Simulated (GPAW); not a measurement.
YN (P6_3/mmc), treated twice.

```xyz
4
Lattice="4.0399 0.0000 0.0000 -2.0199 3.4986 0.0000 0.0000 0.0000 4.9298" Properties=species:S:1:pos:R:3 pbc="T T T"
Y     0.0000    2.3324    3.6974
Y     2.0199    1.1662    1.2325
N     0.0000    2.3324    1.2325
N     2.0199    1.1662    3.6974
```

The cell and positions are those that the Materials Project relaxed with its own functionals (PBE, PBE+U or r2SCAN), kept fixed. This is not the form that YN usually takes at ambient conditions.

The first (GPAW, G0W0 on LDA, PAW, 3×3×4 mesh, 108 bands, screening to 78 eV, Godby-Needs plasmon pole) moved the gap on the mesh from 0.65 eV to 1.34 eV.

**Question.** What gap does the second give (GPAW, one-shot HSE06 on LDA, PAW, 3×3×4 mesh, static)?

2.03 eV, that is +0.69 eV from the first. A hybrid holds a fixed share of exchange, and no screening is computed.

The 3×3×4 mesh is coarse for this cell, which bears on the long-range parts of exchange and screening.

Wall times in the study that this comes from, which may hold more runs than are used here (GPAW, YN, 4 atoms, cutoff 600 eV), all on 4 MPI ranks of Arm Neoverse V2, shared host:

| run | level | k-mesh | bands | screening cutoff | frequencies | wall time |
| --- | --- | --- | --- | --- | --- | --- |
| SCF | LDA | 6×6×6 | – | – | – | 13 s |
| states at fixed density | LDA | 3×3×4 | 244 | – | – | 36 s |
| G0W0 | LDA | 3×3×4 | 108 | 78 eV | plasmon pole | 25 s |
| hybrid levels | HSE06 on LDA | 3×3×4 | – | – | – | 2.6 s |

Each time is that of one step. Some steps read the files of earlier runs, which need not all be listed here.

[Paths, hosts, dates, memory and timing lines, banners, echoed tables and standing remarks are left out of the program output.]

[Logs are printed without paths, hosts, clocks, repeated set-up lines and the standing remarks that a program may print on its own settings, such as how far it seeks lower states.]

[Runs of the session that timed out or met a known fault of the program may be left out.]

[Hosts, paths, dates, database ids (printed as entryN), source tags and the programs' standing remarks are cut or masked in the printed files.]
